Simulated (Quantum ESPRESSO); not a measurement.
## SiC (Moissanite 3C): what a setting does to the phonons

Aim: how the phonons of SiC (Moissanite 3C) move with one setting, and at what cost.

Program: Quantum ESPRESSO 7.5. Level of theory: DFT LDA, scalar-relativistic, plane waves, PseudoDojo norm-conserving pseudopotentials. Results are calculated unless marked as measured.

Experimental background.

“On melting of silicon carbide under pressure” (2012, arxiv:1210.3244) quotes from earlier work for SiC, 3C polytype (zincblende) (single crystals from silicon oxide and carbon black reaction at 2800 K, annealed in air): lattice constant a (a of cubic 3C-SiC starting crystals) 4.357 Å [Starting-material characterisation; no method, uncertainty or temperature given].

“Insight into the structural, elastic and electronic properties of a new orthorhombic 6O-SiC polytype” (2020, pmc:7200658) quotes from earlier work for SiC, cubic 3C zincblende (literature value): band gap (indirect gap) 2.4 eV [literature value; measurement temperature and method not stated]; Raman mode (TO) 796 cm⁻¹ at 300 K [natural crystal in rock pores].

For SiC, 3C (beta, cubic zinc blende) (literature average; scatter up to 0.2), “Infrared properties of SiC particles” (1999, arxiv:astro-ph/9903031) quotes earlier work: ε∞ (high-frequency dielectric constant) 6.49 [average of published experimental values; polytype label garbled in the row, 3C inferred …].

“Optical properties of silicon carbide for astrophysical applications I. New laboratory infrared reflectance spectra and optical constants” (2008, arxiv:0803.1210) reports for SiC, 3C (zinc blende), by FTIR reflectance, classical dispersion analysis (high-purity CVD 3C-SiC wafer, 292 K): infrared mode (TO at Gamma) about 797.5 cm⁻¹ [TO position from reflectance band and dispersion fit; imperfect surface polish].

Report form: the programs' logs are mostly left out.

## Step 1: Set-up

It takes space group F-43m (No. 216, cubic). Conventional cell: a = 4.358 Å, b = 4.358 Å, c = 4.358 Å, α = 90.00°, β = 90.00°, γ = 90.00°. Nearest to Si lie 4 C at 1.89 Å. Nearest to C lie 4 Si at 1.89 Å. Farther neighbours are not listed.

## Step 2: A first look

A cheap run with smearing and empty bands tells whether the crystal has a gap, which decides between fixed occupations and smearing later on.

File probe.in:

```
 &control
    calculation='scf',
    prefix='x',
    outdir='./tmp',
    pseudo_dir='./pseudo',
    tprnfor=.true.,
    tstress=.true.,
    verbosity='high',
 /
 &system
    ibrav=2,
    celldm(1)=8.23542645,
    nat=2,
    ntyp=2,
    ecutwfc=82.0,
    occupations='smearing',
    smearing='gaussian',
    degauss=0.01,
 /
 &electrons
    conv_thr=1.0d-07,
    mixing_beta=0.7,
    electron_maxstep=100,
 /
ATOMIC_SPECIES
 Si     28.0850  Si.upf
 C      12.0110  C.upf
ATOMIC_POSITIONS crystal
 Si     0.000000000   0.000000000   0.000000000
 C      0.250000000   0.250000000   0.250000000
K_POINTS automatic
 8 8 8 0 0 0
```

The run is started by

```bash
$ OMP_NUM_THREADS=1 mpirun -n 4 pw.x -nk 4 -in probe.in > probe.out
```

Run time: 2.8 s. Hardware: 4 MPI ranks of AMD EPYC 7B13 (Zen 3), shared host; 10 s of CPU time.

Read from the output:

```
volume per atom   : 10.35 Å³
pressure          : -4.953 GPa
gap on the k-mesh : 1.328 eV
```

A gap of 1.3 eV opens on this mesh, so the crystal is taken as an insulator; the start stands at -5.0 GPa.

## Step 3: Relaxation

The relaxation runs at a cutoff a fifth above that of the response, since stress converges more slowly with the basis than frequencies do. Forces and stress are brought to rest with tight thresholds.

File relax.in:

```
 &control
    calculation='vc-relax',
    prefix='x',
    outdir='./tmp',
    pseudo_dir='./pseudo',
    tprnfor=.true.,
    tstress=.true.,
    forc_conv_thr=2.0d-05,
    etot_conv_thr=1.0d-07,
    nstep=40,
 /
 &system
    ibrav=2,
    celldm(1)=8.23542645,
    nat=2,
    ntyp=2,
    ecutwfc=98,
    occupations='fixed',
    nbnd=6,
 /
 &electrons
    conv_thr=1.0d-11,
    mixing_beta=0.7,
    electron_maxstep=100,
 /
 &ions
 /
 &cell
    press_conv_thr=0.2,
 /
ATOMIC_SPECIES
 Si     28.0850  Si.upf
 C      12.0110  C.upf
ATOMIC_POSITIONS crystal
 Si     0.000000000   0.000000000   0.000000000
 C      0.250000000   0.250000000   0.250000000
K_POINTS automatic
 10 10 10 0 0 0
```

The run is started by

```bash
$ OMP_NUM_THREADS=1 mpirun -n 4 pw.x -nk 4 -in relax.in > relax.out
```

It took 17 s on 4 MPI ranks.

Step by step:

| step | energy less that of the first step (eV) | largest force (eV/Å) | pressure (GPa) | volume (Å³) |
| --- | --- | --- | --- | --- |
| 1 | 0.0000 | 0.0000 | -4.89 | 20.69 |
| 2 | -0.0070 | 0.0000 | 0.61 | 20.18 |
| 3 | -0.0071 | 0.0000 | -0.02 | 20.24 |
| 4 | -0.0071 | 0.0000 | 0.00 | 20.23 |
| 5 | -0.0071 | 0.0000 | 0.00 | 20.23 |

| conventional cell, symmetrised | before | after | change |
| --- | --- | --- | --- |
| a (Å) | 4.358 | 4.326 | -0.7 % |
| b (Å) | 4.358 | 4.326 | -0.7 % |
| c (Å) | 4.358 | 4.326 | -0.7 % |
| volume (Å³/atom) | 10.35 | 10.12 | -2.2 % |

The relaxed structure:

```
Si C
1.0
    -2.16279    0.00000    2.16279
     0.00000    2.16279    2.16279
    -2.16279    2.16279    0.00000
Si C
1 1
Direct
  0.00000 0.00000 0.00000
  0.25000 0.25000 0.25000
```

The last row of the table of steps is pw.x's closing run on a basis chosen anew for the final cell, so its energy can jump.

Read from the output:

- volume per atom: 10.12 Å³
- pressure: 0.004 GPa
- gap on the k-mesh: 1.311 eV

The volume changes by -2.2 % from the cell with which this run began.

## Step 4: Self-consistent run for the response

Perturbation theory inherits every error of the wavefunctions, so the threshold is set near the limit of the arithmetic. With a gap, occupations are fixed, which also allows the response to an electric field.

File scf.in:

```
 &control
    calculation='scf',
    prefix='x',
    outdir='./tmp',
    pseudo_dir='./pseudo',
    tprnfor=.true.,
    tstress=.true.,
 /
 &system
    ibrav=2,
    celldm(1)=8.17417412,
    nat=2,
    ntyp=2,
    ecutwfc=82.0,
    occupations='fixed',
    nbnd=6,
 /
 &electrons
    conv_thr=1.0d-12,
    mixing_beta=0.7,
    electron_maxstep=100,
 /
ATOMIC_SPECIES
 Si     28.0850  Si.upf
 C      12.0110  C.upf
ATOMIC_POSITIONS crystal
 Si     0.000000000   0.000000000   0.000000000
 C      0.250000000   0.250000000   0.250000000
K_POINTS automatic
 12 12 12 0 0 0
```

The run is started by

```bash
$ OMP_NUM_THREADS=1 mpirun -n 4 pw.x -nk 4 -in scf.in > scf.out
```

Elapsed: 6.3 s, on 4 MPI ranks.

This step gave:

| Item | Value |
| --- | --- |
| pressure | -0.07000 GPa |

The cell stands at -0.070 GPa, close enough for phonons.

## Step 5: Linear response at Γ

At q = 0 one unit cell holds all displacements; symmetry groups them into irreducible representations that are solved one by one. The response to a field gives ε∞ and the Born charges, which polar modes need.

File ph.in:

```
phonons
 &inputph
    prefix='x',
    outdir='./tmp',
    fildyn='g.dyn',
    tr2_ph=1.0d-18,
    epsil=.true.,
 /
0.000000000000 0.000000000000 0.000000000000
```

The run is started by

```bash
$ OMP_NUM_THREADS=1 mpirun -n 4 ph.x -nk 4 -in ph.in > ph.out
```

It took 38 s on 4 MPI ranks.

This step gave:

* miss of the charge sum rule: 0.001460 e
* largest acoustic frequency at the zone centre before the sum rule: 0.66 cm⁻¹
* highest optical zone-centre mode (no LO-TO term): 798.1 cm⁻¹
* lowest optical zone-centre mode: 798.1 cm⁻¹
* mean high-frequency dielectric constant: 6.879
* largest Born charge in size (third of the trace): 2.723 e

Born charge (rows field, columns displacement), before the sum rule (e), principal values of the symmetric part by kind of site:

| atom | atoms with these values | low | middle | high | mean |
| --- | --- | --- | --- | --- | --- |
| Si1 | 1 | 2.72 | 2.72 | 2.72 | 2.72 |
| C2 | 1 | -2.72 | -2.72 | -2.72 | -2.72 |

In full for C2:

```
-2.72  0.00  0.00
 0.00 -2.72  0.00
 0.00  0.00 -2.72
```

High-frequency dielectric tensor:

```
6.88 0.00 0.00
0.00 6.88 0.00
0.00 0.00 6.88
```

The acoustic modes at Γ come out as far as 0.7 cm⁻¹ from zero, where they should vanish, a small numerical error; the Born charges miss their sum rule by 0.0015 e, which is good.

## Step 6: Zone-centre analysis

A rigid shift of the crystal must cost nothing, but grids and finite bases break this; the acoustic sum rule is imposed before the matrix is diagonalised again. With Born charges the intensities follow, and the static dielectric tensor.

File dynmat.in:

```
 &input
    fildyn='g.dyn',
    asr='simple',
    fileig='dynmat.eig',
    lperm=.true.,
 /
```

The run is started by

```bash
$ dynmat.x -in dynmat.in > dynmat.out
```

Wall time 0.63 s (1 thread).

Read from the output:

```yaml
mean_static_dielectric_constant: 10.24
```

Unit eigenvectors of the mass-weighted matrix after the sum rule; no LO-TO term. The modes at Γ (shares of kinetic energy by element, %):

| mode | frequency (cm⁻¹) | symmetry | Si % | C % |
| --- | --- | --- | --- | --- |
| 1 | 0.0 | acoustic | 70 | 30 |
| 2 | 0.0 | acoustic | 70 | 30 |
| 3 | 0.0 | acoustic | 70 | 30 |
| 4 | 798.1 | T2 | 30 | 70 |
| 5 | 798.1 | T2 | 30 | 70 |
| 6 | 798.1 | T2 | 30 | 70 |

Displacements in mode 4 (798.1 cm⁻¹), the largest set to 1:
```
Si1  0.00 -0.43  0.00
C2   0.00  1.00  0.00
```

Degenerate modes summed, no LO-TO term. Infrared lines, with heights relative to the strongest:

| position (cm⁻¹) | lines merged | label | IR intensity, relative |
| --- | --- | --- | --- |
| 798 | 3 | T2 | 100 |

Static dielectric tensor (ions relaxed, fixed cell):

```
10.24  0.00  0.00
 0.00 10.24  0.00
 0.00  0.00 10.24
```

The rule moves no optical mode by more than 0.1 cm⁻¹.

## Step 7: Modes along a direction of q (1 0 0)

A longitudinal polar mode sets up a macroscopic field that stiffens it; the term hangs on the direction from which q goes to zero.

File dynmat.in:

```
 &input
    fildyn='g.dyn',
    asr='simple',
    fileig='dynmat.eig',
    q(1)=1.0,
    q(2)=0.0,
    q(3)=0.0,
 /
```

The run is started by

```bash
$ dynmat.x -in dynmat.in > dynmat.out
```

Wall time 0.69 s (1 thread).

Read from the output:

```yaml
highest_mode_moved_by_the_lo_to_term: 973.9 cm⁻¹
```

Zone-centre frequencies as printed; negative means imaginary. Modes:

| mode | frequency (cm⁻¹) |
| --- | --- |
| 1 | 0 |
| 2 | 0 |
| 3 | 0 |
| 4 | 798.1 |
| 5 | 798.1 |
| 6 | 973.9 |

The field moves one mode, from 798 to 974 cm⁻¹; the others stay.

## Step 8: Ground state, k mesh 2×2×2

The response is a sum over the zone, so the k mesh is scanned at a fixed cell.

scf.in, as its differences from that of step 4:

```diff
@@ -29,2 +29,2 @@
 K_POINTS automatic
- 12 12 12 0 0 0
+ 2 2 2 0 0 0
```

The run is started by

```bash
$ OMP_NUM_THREADS=1 mpirun -n 4 pw.x -nk 2 -in scf.in > scf.out
```

Wall time 1.6 s (4 MPI ranks).

## Step 9: Linear response at Γ, k mesh 2×2×2

It starts from a fresh copy of the ground state of step 8.

ph.in, as its differences from that of step 5:

```diff
@@ -4,3 +4,3 @@
     outdir='./tmp',
-    fildyn='g.dyn',
+    fildyn='s.dyn',
     tr2_ph=1.0d-18,
```

The run is started by

```bash
$ OMP_NUM_THREADS=1 mpirun -n 4 ph.x -nk 2 -in ph.in > ph.out
```

Wall time 5.8 s (4 MPI ranks).

## Step 10: Self-consistent run for the response, k mesh 3×3×3

scf.in, as its differences from that of step 8:

```diff
@@ -29,2 +29,2 @@
 K_POINTS automatic
- 2 2 2 0 0 0
+ 3 3 3 0 0 0
```

The run is started by

```bash
$ OMP_NUM_THREADS=1 mpirun -n 4 pw.x -nk 4 -in scf.in > scf.out
```

Elapsed: 2.1 s, on 4 MPI ranks; 7.4 s of CPU time.

## Step 11: Linear response at Γ, k mesh 3×3×3

It starts from a fresh copy of the ground state of step 10.

ph.in is that of step 9.

The run is started by

```bash
$ OMP_NUM_THREADS=1 mpirun -n 4 ph.x -nk 4 -in ph.in > ph.out
```

Elapsed: 6.2 s, on 4 MPI ranks.

## Step 12: Self-consistent run for the response, k mesh 4×4×4

scf.in, as its differences from that of step 10:

```diff
@@ -29,2 +29,2 @@
 K_POINTS automatic
- 3 3 3 0 0 0
+ 4 4 4 0 0 0
```

The run is started by

```bash
$ OMP_NUM_THREADS=1 mpirun -n 4 pw.x -nk 4 -in scf.in > scf.out
```

Wall time 2.3 s (4 MPI ranks).

## Step 13: Linear response at Γ, k mesh 4×4×4

It starts from a fresh copy of the ground state of step 12.

ph.in is that of step 11.

The run is started by

```bash
$ OMP_NUM_THREADS=1 mpirun -n 4 ph.x -nk 4 -in ph.in > ph.out
```

Elapsed: 7 s, on 4 MPI ranks; 27 s of CPU time.

## Step 14: Self-consistent run for the response, k mesh 6×6×6

scf.in, as its differences from that of step 12:

```diff
@@ -29,2 +29,2 @@
 K_POINTS automatic
- 4 4 4 0 0 0
+ 6 6 6 0 0 0
```

The run is started by

```bash
$ OMP_NUM_THREADS=1 mpirun -n 4 pw.x -nk 4 -in scf.in > scf.out
```

Run time: 2.6 s. Hardware: 4 MPI ranks; 9.4 s of CPU time.

## Step 15: Zone-centre response, k mesh 6×6×6

It starts from a fresh copy of the ground state of step 14.

ph.in is that of step 13.

The run is started by

```bash
$ OMP_NUM_THREADS=1 mpirun -n 4 ph.x -nk 4 -in ph.in > ph.out
```

The job ended after 11 s (4 MPI ranks).

## Step 16: Ground state, k mesh 8×8×8

scf.in, as its differences from that of step 14:

```diff
@@ -29,2 +29,2 @@
 K_POINTS automatic
- 6 6 6 0 0 0
+ 8 8 8 0 0 0
```

The run is started by

```bash
$ OMP_NUM_THREADS=1 mpirun -n 4 pw.x -nk 4 -in scf.in > scf.out
```

Run time: 3.4 s. Hardware: 4 MPI ranks.

## Step 17: Linear response at Γ, k mesh 8×8×8

It starts from a fresh copy of the ground state of step 16.

ph.in is that of step 15.

The run is started by

```bash
$ OMP_NUM_THREADS=1 mpirun -n 4 ph.x -nk 4 -in ph.in > ph.out
```

It took 18 s on 4 MPI ranks; 72 s of CPU time.

## Step 18: Linear response at Γ, k mesh 12×12×12

It starts from a fresh copy of the ground state of step 4.

ph.in is that of step 17.

Wall time 37 s (4 MPI ranks).

The highest optical mode without the LO-TO term lies at 798.1 cm⁻¹, -0.1 from the run before.

## Step 19: Self-consistent run for the response, k mesh 16×16×16

scf.in, as its differences from that of step 16:

```diff
@@ -29,2 +29,2 @@
 K_POINTS automatic
- 8 8 8 0 0 0
+ 16 16 16 0 0 0
```

The run is started by

```bash
$ OMP_NUM_THREADS=1 mpirun -n 4 pw.x -nk 4 -in scf.in > scf.out
```

Wall time 12 s (4 MPI ranks); 48 s of CPU time.

## Step 20: Linear response at Γ, k mesh 16×16×16

It starts from a fresh copy of the ground state of step 19.

ph.in is that of step 18.

The run is started by

```bash
$ OMP_NUM_THREADS=1 mpirun -n 4 ph.x -nk 4 -in ph.in > ph.out
```

The job ended after 70 s (4 MPI ranks).

The highest optical mode without the LO-TO term lies at 798.1 cm⁻¹, +0.0 from the run before.

## Step 21: The series together: k divisions

No sum rule. Series, by row:

| k divisions (longest) | mode 1 (cm⁻¹) | mode 2 (cm⁻¹) | mode 3 (cm⁻¹) | mode 4 (cm⁻¹) | mode 5 (cm⁻¹) | mode 6 (cm⁻¹) | mean ε∞ | pressure (GPa) | CPU time (s) |
| --- | --- | --- | --- | --- | --- | --- | --- | --- | --- |
| 2 | -0.88 | -0.88 | -0.88 | 812.7 | 812.7 | 812.7 | 20.45 | 8.64 | 28 |
| 3 | -1.35 | -1.35 | -1.35 | 804.8 | 804.8 | 804.8 | 11.97 | 1.53 | 29.3 |
| 4 | 1.19 | 1.19 | 1.19 | 800.8 | 800.8 | 800.8 | 9.314 | 0.34 | 34.3 |
| 6 | -0.33 | -0.33 | -0.33 | 798.5 | 798.5 | 798.5 | 7.466 | -0.03 | 51.4 |
| 8 | -1.41 | -1.41 | -1.41 | 798.2 | 798.2 | 798.2 | 7.021 | -0.06 | 84.3 |
| 12 | 0.66 | 0.66 | 0.66 | 798.1 | 798.1 | 798.1 | 6.879 | -0.07 | 171 |
| 16 | 0.86 | 0.86 | 0.86 | 798.1 | 798.1 | 798.1 | 6.87 | -0.07 | 328.5 |

Shifts of the modes along the series. The frequency less that of the tightest run, optical mode 1 by k divisions:

| k divisions | frequency less that of the tightest run, optical mode 1 (cm⁻¹) |
| --- | --- |
| 2.00 | 14.6 |
| 3.00 | 6.7 |
| 4.00 | 2.66 |
| 6.00 | 0.4 |
| 8.00 | 0.06 |
| 12.00 | 0 |
| 16.00 | 0 |

The optical modes lie up to 14.6 cm⁻¹ from the reference run of the series, and 0.00 cm⁻¹ in the run next to it. These are the frequencies of ph.x before the sum rule.

## Step 22: What came out

| Property | Result |
| --- | --- |
| space group after relaxation | F-43m |
| volume per atom | 10.1 Å³ |
| gap on the k-mesh | 1.31 eV |
| highest optical zone-centre mode (no LO-TO term) | 798.1 cm⁻¹ |
| highest mode moved by the LO-TO term | 973.9 cm⁻¹ |
| mean high-frequency dielectric constant | 6.88 |
| largest Born charge in size (third of the trace) | 2.72 e |
| mean static dielectric constant | 10.2 |
| imaginary optical modes at the zone centre (no q mesh in this session) | none |
| shift between the two tightest values of k divisions | 0 cm⁻¹ |

In words: The step to the tightest k divisions moves no mode (acoustic ones at Γ apart) by more than 0.05 cm⁻¹, and from k divisions 6 on these modes hold within 1 cm⁻¹ of the tightest run. Over the series in k divisions the highest listed mode runs from 798.1 to 812.7 cm⁻¹ and the CPU time spans a factor of 12. At the LDA level the optical modes of SiC (Moissanite 3C) at the zone centre (no LO-TO term) lie at 798 cm⁻¹. Along the directions run, the highest mode that the macroscopic field moves lies at 974 cm⁻¹. Lattice motion raises the mean dielectric constant from 6.879 to 10.24. The Lyddane-Sachs-Teller relation holds: (ωLO/ωTO)² is 1.49 and ε₀/ε∞ is 1.49. These are harmonic frequencies at zero temperature: anharmonic shifts and linewidths and thermal expansion are left out.

Computed beside measured:

| quantity | measured | LDA PseudoDojo norm-conserving, Quantum ESPRESSO |
| --- | --- | --- |
| lattice constant a (Å) | 4.357 | 4.326 (-0.7 %) |
| band gap (gap on the k-mesh) (eV) | 2.4 | 1.31 (-1.09 eV) |
| ε∞ (mean of the tensor) | 6.49 | 6.88 (+6.0 %) |
| Raman mode, TO (cm⁻¹) | 796 | 798 (+0.3 %) |
| infrared mode, TO at Gamma (cm⁻¹) | 797.5 | 798 (+0.1 %) |

Measured values from arxiv:1210.3244 (2012), pmc:7200658 (2020), arxiv:astro-ph/9903031 (1999) and arxiv:0803.1210 (2008).

Verdict: The lattice constant a is off by -0.7 %: fair agreement. The band gap is off by -1.09 eV. Local and semilocal functionals usually give gaps below the measured ones. The computed gap is read on a k-mesh, which can miss the band edges. Zero-point and thermal motion shift the measured gap. The ε∞ is off by +6.0 %: good agreement. The Raman mode is off by +0.3 %: good agreement. The infrared mode is off by +0.1 %: good agreement. The grades are ours: good and fair within 0.7 and 1.5 % for the lattice constant a, 7 and 18 % for the ε∞, 3 and 7 % for the Raman mode and 3 and 7 % for the infrared mode. Zero-point motion and thermal expansion (measured at up to 300 K) are not in the computed lattice constants, Raman mode and infrared mode.

[Host names and launcher messages were left out of these logs when they were recorded.]

[Logs are printed without paths, hosts, clocks, repeated set-up lines and the standing remarks that a program may print on its own settings, such as how far it seeks lower states.]

[Hosts, paths, dates, database ids (printed as entryN), source tags and the programs' standing remarks are cut or masked in the printed files.]
